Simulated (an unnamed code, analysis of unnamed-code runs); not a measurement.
# Migration in TeO2 (P4_12_12): V_O hop (2.6 Å), charge 0, part 3 of 3

Wanted: path and barrier of a jump of O in TeO2 (P4_12_12) at charge 0. The case: V_O hop (2.6 Å), in a cell of 48 host atoms with 1 O taken out.

unnamed code; plane-wave PAW DFT, LDA; nudged elastic band between two relaxed defect structures.

So far, barrier forward (eV): step 4 (nudged elastic band, charge 0) 1.92.

**5. Single point at the top of the path, LDA**

A single point at the top of the band gives the levels near the gap and the populations there.

This step: plane-wave PAW DFT, LDA; single point of a defect supercell on a structure of the LDA path.

The input, q0.top.probe/input.yaml:

```yaml
crystal:
  lattice:
    - [-4.74415802, 4.74415802, 7.37272066]
    - [4.74415802, -4.74415802, 7.37272066]
    - [4.74415802, 4.74415802, -7.37272066]
  atoms:
    - { symbol: Te, position: [0.2473743, 0.24506313, 0.985011] }
    - { symbol: Te, position: [0.2435046, 0.7435002, 0.48796013] }
    - { symbol: Te, position: [0.74954182, 0.238797, 0.48496017] }
[... 5 atom lines left out ...]
    - { symbol: Te, position: [0.38910996, 0.3816135, 0.51963474] }
    - { symbol: Te, position: [0.38308536, 0.86900894, 0.00446887] }
[... 2 atom lines left out ...]
    - { symbol: Te, position: [0.02069679, 0.01434623, 0.02474849] }
[... 5 atom lines left out ...]
    - { symbol: O, position: [0.59135886, 0.02527459, 0.30880633] }
    - { symbol: O, position: [0.6070365, 0.51961356, 0.81464902] }
[... 6 atom lines left out ...]
    - { symbol: O, position: [0.70994151, 0.2758988, 0.30083475] }
[... 1 atom line left out ...]
    - { symbol: O, position: [0.39407312, 0.21258109, 0.56482287] }
[... 3 atom lines left out ...]
    - { symbol: O, position: [0.35040057, 0.21687866, 0.27419244] }
[... 10 atom lines left out ...]
    - { symbol: O, position: [0.40237304, 0.0969989, 0.93820881] }
    - { symbol: O, position: [0.39764397, 0.59220149, 0.43429589] }
[... 1 atom line left out ...]
    - { symbol: O, position: [0.90922204, 0.60668482, 0.946273] }
basis:
  ecutwfc: 420
  xc_grid: 2
hamiltonian:
  xc: lda
kpoints:
  mp_grid: { grid: [1, 1, 1], shift: [0.25, 0.25, 0.25] }
scf:
  occupations: { method: fixed }
  max_iter: 60
output:
  forces: true
  eigenvalues: true
  eigenstates: { localisation: true }
  populations: true
  write_density: true
  write_potential: true
  volumetric_format: npy
  elf: true
checkpoint:
  write: "../q0.top.probe.run"
  compress: false
  write_wavefunctions: false
  write_every: 100000
```

Started as:

```sh
> dft run input.yaml --threads 8 --pin off --max-ram 14131MiB --backend cpu --events-out ev --progress --plain --runs-dir out
```

Numbers of over 12 decimals in the logs are rounded to 6 here.

The log of the run:

```text
[...]
Crystal: 47 atoms, lattice volume = 663.752 Å³
Basis set: ecut = 420 eV, 13009 PW (Γ), exchange–correlation on 144×144×144 points (8 copies of the dense FFT grid, shifted against one another)
Bands: 268, of which v1, the nominal top of the filled ones, is band 221 counted from 1 (220 counted from 0)
Symmetry: 1 space group operations
[...]
k-points: 1
[...]
SCF iter   1: F=—  HF=-126415.575195 eV  |F-HF|=—  |Δ(HF+E_count)|=         —  Δρ=1.67e-2  dr2=2.09e0  ethr=1.77e-3  ⟨swp⟩=5.0  Hψ=976  notcnv=0  defer=43
[...]
SCF iter  11: F=-126415.051818 eV  HF=-126415.051818 eV  |F-HF|=9.66e-9  |Δ(HF+E_count)|=  2.91e-11  Δρ=2.37e-6  dr2=3.91e-8  ethr=2.26e-11  ⟨swp⟩=16.0  Hψ=2246  notcnv=0
SCF 1 converged in 11 iterations: F = -126415.051818 eV  dr2 = 3.91e-8
[...]
SCF converged after 11 iterations
Free energy (F): -126415.051818 eV
[...]
[... 5 atoms left out ...]
  atom  19  O      0.00538682     0.00404450    -0.00728279
  atom  20  O     -0.00303514    -0.00862953     0.00109321
  [... 8 atoms left out ...]
  atom  29  O      0.00815957    -0.00963493     0.02918176
  [... 3 atoms left out ...]
  atom  33  O      0.00856406     0.01008850     0.00410167
  [... 10 atoms left out ...]
  atom  44  O     -0.00223599    -0.00270105    -0.00605230
  atom  45  O      0.00554302    -0.00492260    -0.00318785
  [... 2 atoms left out ...]
  max |Σ_I F_I| component: 5.98e-5 eV/Å
--- Band table (eV) ---
[...]
--- Löwdin populations: 47 sites ---
  site symbol       q [e]
     0     Te     14.1054
     1     Te     14.1078
     2     Te     14.1895
  [... 5 atoms left out ...]
     8     Te     14.3839
  [... 3 atoms left out ...]
    12     Te     14.7915
  [... 5 atoms left out ...]
    18      O      6.8305
    19      O      6.8229
  [... 8 atoms left out ...]
    28      O      6.8265
  [... 3 atoms left out ...]
    32      O      6.8026
  [... 10 atoms left out ...]
    43      O      6.8400
    44      O      6.8349
  [... 2 atoms left out ...]
  spilling = 0.007570 (of n_electrons = 442.000000)
[key lines of the parts left out:]
Fermi energy:    10.243188 eV
```

Elapsed: 8 s, on 8 threads of Arm Neoverse V2, shared host; peak memory 1.3 GiB; 58 s of CPU time.

Numbers from this step:

* free energy: -126415.0518 eV

From eigenstates.tsv, first k-point; energies on the run's zero. The participation number counts the atoms that a state is spread over, of 47; bands count from 0.

| spin | band | energy (eV) | occupation | participation | largest share on | share |
| --- | --- | --- | --- | --- | --- | --- |
| both | 215 | 8.395 | 2.00 | 32.1 | O32 | 0.06 |
| both | 216 | 8.455 | 2.00 | 33.5 | O17 | 0.06 |
| both | 217 | 8.495 | 2.00 | 31.0 | O23 | 0.06 |
| both | 218 | 8.567 | 2.00 | 26.5 | O47 | 0.08 |
| both | 219 | 8.633 | 2.00 | 15.4 | O33 | 0.14 |
| both | 220 | 10.243 | 2.00 | 6.4 | Te13 | 0.36 |
| both | 221 | 10.945 | 0.00 | 12.7 | O33 | 0.16 |
| both | 222 | 11.483 | 0.00 | 26.9 | Te9 | 0.11 |
| both | 223 | 11.623 | 0.00 | 33.3 | Te14 | 0.06 |
| both | 224 | 11.700 | 0.00 | 32.2 | Te7 | 0.05 |
| both | 225 | 11.889 | 0.00 | 31.9 | Te9 | 0.06 |

Under LDA at one point at (¼, ¼, ¼), the highest filled state is spread over 6 of 47 atoms, and the lowest empty one, 0.70 eV above it, is spread over 13 of 47 atoms.

Löwdin populations of the atoms near the centre, and their excess over far atoms of the same element, which can also hold differences between inequivalent host sites (the log counts sites from 0):

| atom | distance from the centre (Å) | electrons | excess |
| --- | --- | --- | --- |
| O33 | 0.33 | 6.803 | -0.039 |
| Te9 | 1.65 | 14.384 | 0.283 |
| O29 | 2.63 | 6.827 | -0.015 |
| Te1 | 2.77 | 14.105 | 0.005 |
| O45 | 2.91 | 6.835 | -0.007 |
| O19 | 2.95 | 6.830 | -0.011 |
| Te13 | 3.08 | 14.791 | 0.691 |
| Te3 | 3.14 | 14.190 | 0.089 |

Electrostatic potential energy in the ac plane at fractional y = 0.252, through the centre, with atoms of Te and O within 0.45 Å of it. With pseudopotentials it is smooth inside the atoms' cores, unlike the true potential.

Ten even steps from '_' (-25 eV) to '@' (15 eV), each cell a mean:
```
@@@@%%##--%%@@@@##==##@@@@@@@@%%##**##@@@@%%##++==++**%%
@@%%%%**--##%%**==##@@@@@@@@@@@@%%@@@@@@@@##++==--++##%%
##%%%%**==----==##@@@@@@@@@@@@@@@@@@@@@@%%##++====##%%%%
%%@@%%%%##++::::**@@@@@@@@@@@@@@@@@@@@@@%%##****##%%@@@@
@@@@@@@@##..____**@@@@@@@@@@@@@@@@@@@@@@%%####%%@@@@@@@@
@@@@@@@@--____--%%@@@@@@@@@@@@@@@@@@@@%%**++%%@@@@@@@@@@
@@@@@@@@==::++%%@@@@@@@@@@@@@@@@@@@@@@%%**##@@@@@@@@@@@@
@@@@@@%%######%%%%@@@@@@%%%%@@@@@@@@@@@@@@@@@@@@%%@@@@@@
@@@@%%##**++**##%%@@##--..++@@@@@@@@@@@@@@%%##**##%%@@@@
@@%%##++====**%%@@%%::____**@@@@@@@@@@%%**====--==##%%@@
@@%%**====++##%%@@**__..==%%@@@@@@@@%%++++%%@@**--##%%@@
%%%%**====##%%@@%%##++**##%%@@@@@@%%**==@@@@@@++==%%@@@@
@@%%**==**%%@@%%%%**++**##%%@@@@@@##--##@@@@##--##@@@@@@
@@%%%%%%@@@@@@%%**++++**%%@@@@@@%%**--**##**==##%%@@@@@@
@@@@@@@@@@@@%%##**++++**%%@@@@@@%%##==----==##@@@@@@@@@@
@@@@@@@@@@@@%%%%##++....**@@@@@@@@%%##==..::##@@@@@@@@@@
@@@@@@@@@@@@@@%%**____..##@@@@@@@@%%==____::%%@@@@@@@@@@
@@@@@@@@@@@@@@@@==__::**@@@@@@@@@@%%..__..**@@@@@@@@@@@@
@@@@@@@@@@@@@@@@##**%%@@@@@@@@@@@@%%----**%%@@@@@@@@@@@@
@@@@@@@@@@@@@@@@@@@@@@@@@@@@@@@@@@%%######%%%%@@@@@@@@%%
@@@@@@@@@@@@@@%%######%%@@@@@@@@%%##**++**##%%@@@@++::==
@@@@@@@@@@%%**++==--++##@@@@@@%%##++====**%%@@@@==____--
@@@@@@@@%%++++##%%++==##@@@@@@%%**====++##%%@@##..__::##
@@@@@@%%++++@@@@@@++++%%@@@@@@%%**++++##%%@@%%##====##%%
```
Columns run along a (10.0 Å; values clipped at the 3rd and 97th percentile), rows up along c (10.0 Å). Atoms in or near the plane, at fractional coordinates: Te at (0.25, 0.99), Te at (0.75, 0.48), O at (0.22, 0.80), O at (0.71, 0.30), O at (0.39, 0.56), O at (0.90, 0.06), O at (0.35, 0.27).

Valence density in the ac plane at fractional y = 0.252, through the centre, with atoms of Te and O within 0.45 Å of it. It is the smooth field of the valence electrons, not physical close to the nuclei.

Values in e/Å³, 13 rows by 16 columns, each cell a mean:
```
 0  0  1  8  6  1  0  0  0  1  1  0  0  1  1  0
 1  0  1  1  1  0  0  0  0  0  0  0  0  0  0  0
 0  0  1  4  2  0  0  0  0  0  0  0  1  0  0  0
 0  0  1  2  0  0  0  0  0  0  0  1  1  0  0  0
 0  0  0  0  0  0  2  2  0  0  0  0  0  0  0  0
 0  0  1  0  0  1  4  1  0  0  0  1  4  2  0  0
 0  1  1  0  0  1  1  0  0  0  1  7 11  2  0  0
 0  1  0  0  0  0  1  0  0  0  1  3  2  0  0  0
 0  0  0  0  0  2  3  1  0  0  1  3  2  0  0  0
 0  0  0  0  1  3  2  0  0  0  2  4  1  0  0  0
 0  0  0  0  0  0  0  0  0  0  1  1  0  0  0  1
 0  0  0  0  1  1  0  0  0  0  0  0  0  0  3  3
 0  0  0  4  9  2  0  0  0  1  1  0  0  1  2  1
```
Columns run along a (10.0 Å), rows up along c (10.0 Å). Atoms in or near the plane, at fractional coordinates: Te at (0.25, 0.99), Te at (0.75, 0.48), O at (0.22, 0.80), O at (0.71, 0.30), O at (0.39, 0.56), O at (0.90, 0.06), O at (0.35, 0.27).

ELF in the ac plane at fractional y = 0.252, through the centre, with atoms of Te and O within 0.45 Å of it. It is the smooth field of the valence electrons, not physical close to the nuclei.

Ten even steps from '0' (0.02) to '9' (0.85), each cell a mean:
```
2432420023210015787411344421
6753321232100025775101233224
9852334564100013331012332247
9621468897200000000124431258
6203786896100000000367631157
1016987962000000003788720133
0037998520024541015898510000
0025653210489972026764222100
0012222214899961013323565311
1112332127978840001256665322
1134542138888510003653234333
1357752137764210036510033221
2588851134332210256200232100
3788620122234311255322321000
3565201234677520233456641001
1221001358888610135789851000
0000001488788400258769830000
0000002699996100489788510000
3200003788741001589874100124
7410002343210000355421102689
8300001344431000122222127999
6200025666631111123331169889
3000255324532211345531278887
1011341004321113577520368763
```
Columns run along a (10.0 Å), rows up along c (10.0 Å). Atoms in or near the plane, at fractional coordinates: Te at (0.25, 0.99), Te at (0.75, 0.48), O at (0.22, 0.80), O at (0.71, 0.30), O at (0.39, 0.56), O at (0.90, 0.06), O at (0.35, 0.27).

The distance between the highest filled and the lowest empty level goes from 1.87 eV at the start to 0.70 eV at the top.

**6. Outcome**

```yaml
barrier_forward: 1.92 eV (in doubt, see below)
barrier_backward: 1.92 eV
end_less_start: 0.00 eV
hop_length: 2.44 Å
band_iterations_as_the_log_counts_them: 9
```

What this shows: The top of the band lies 1.92 eV above the start and 1.92 eV above the end. In at least one step between neighbouring images a covalent bond changes partner or an atom goes far. The images sample such a step coarsely, so the top may lie higher. Limits: one k-point off the zone centre stands for the whole zone; spin–orbit coupling, which can matter with heavy atoms, is left out.

[Logs are printed without paths, hosts, clocks, repeated set-up lines and the standing remarks that a program may print on its own settings, such as how far it seeks lower states.]

[Hosts, paths, dates, database ids (printed as entryN), source tags and the programs' standing remarks are cut or masked in the printed files.]
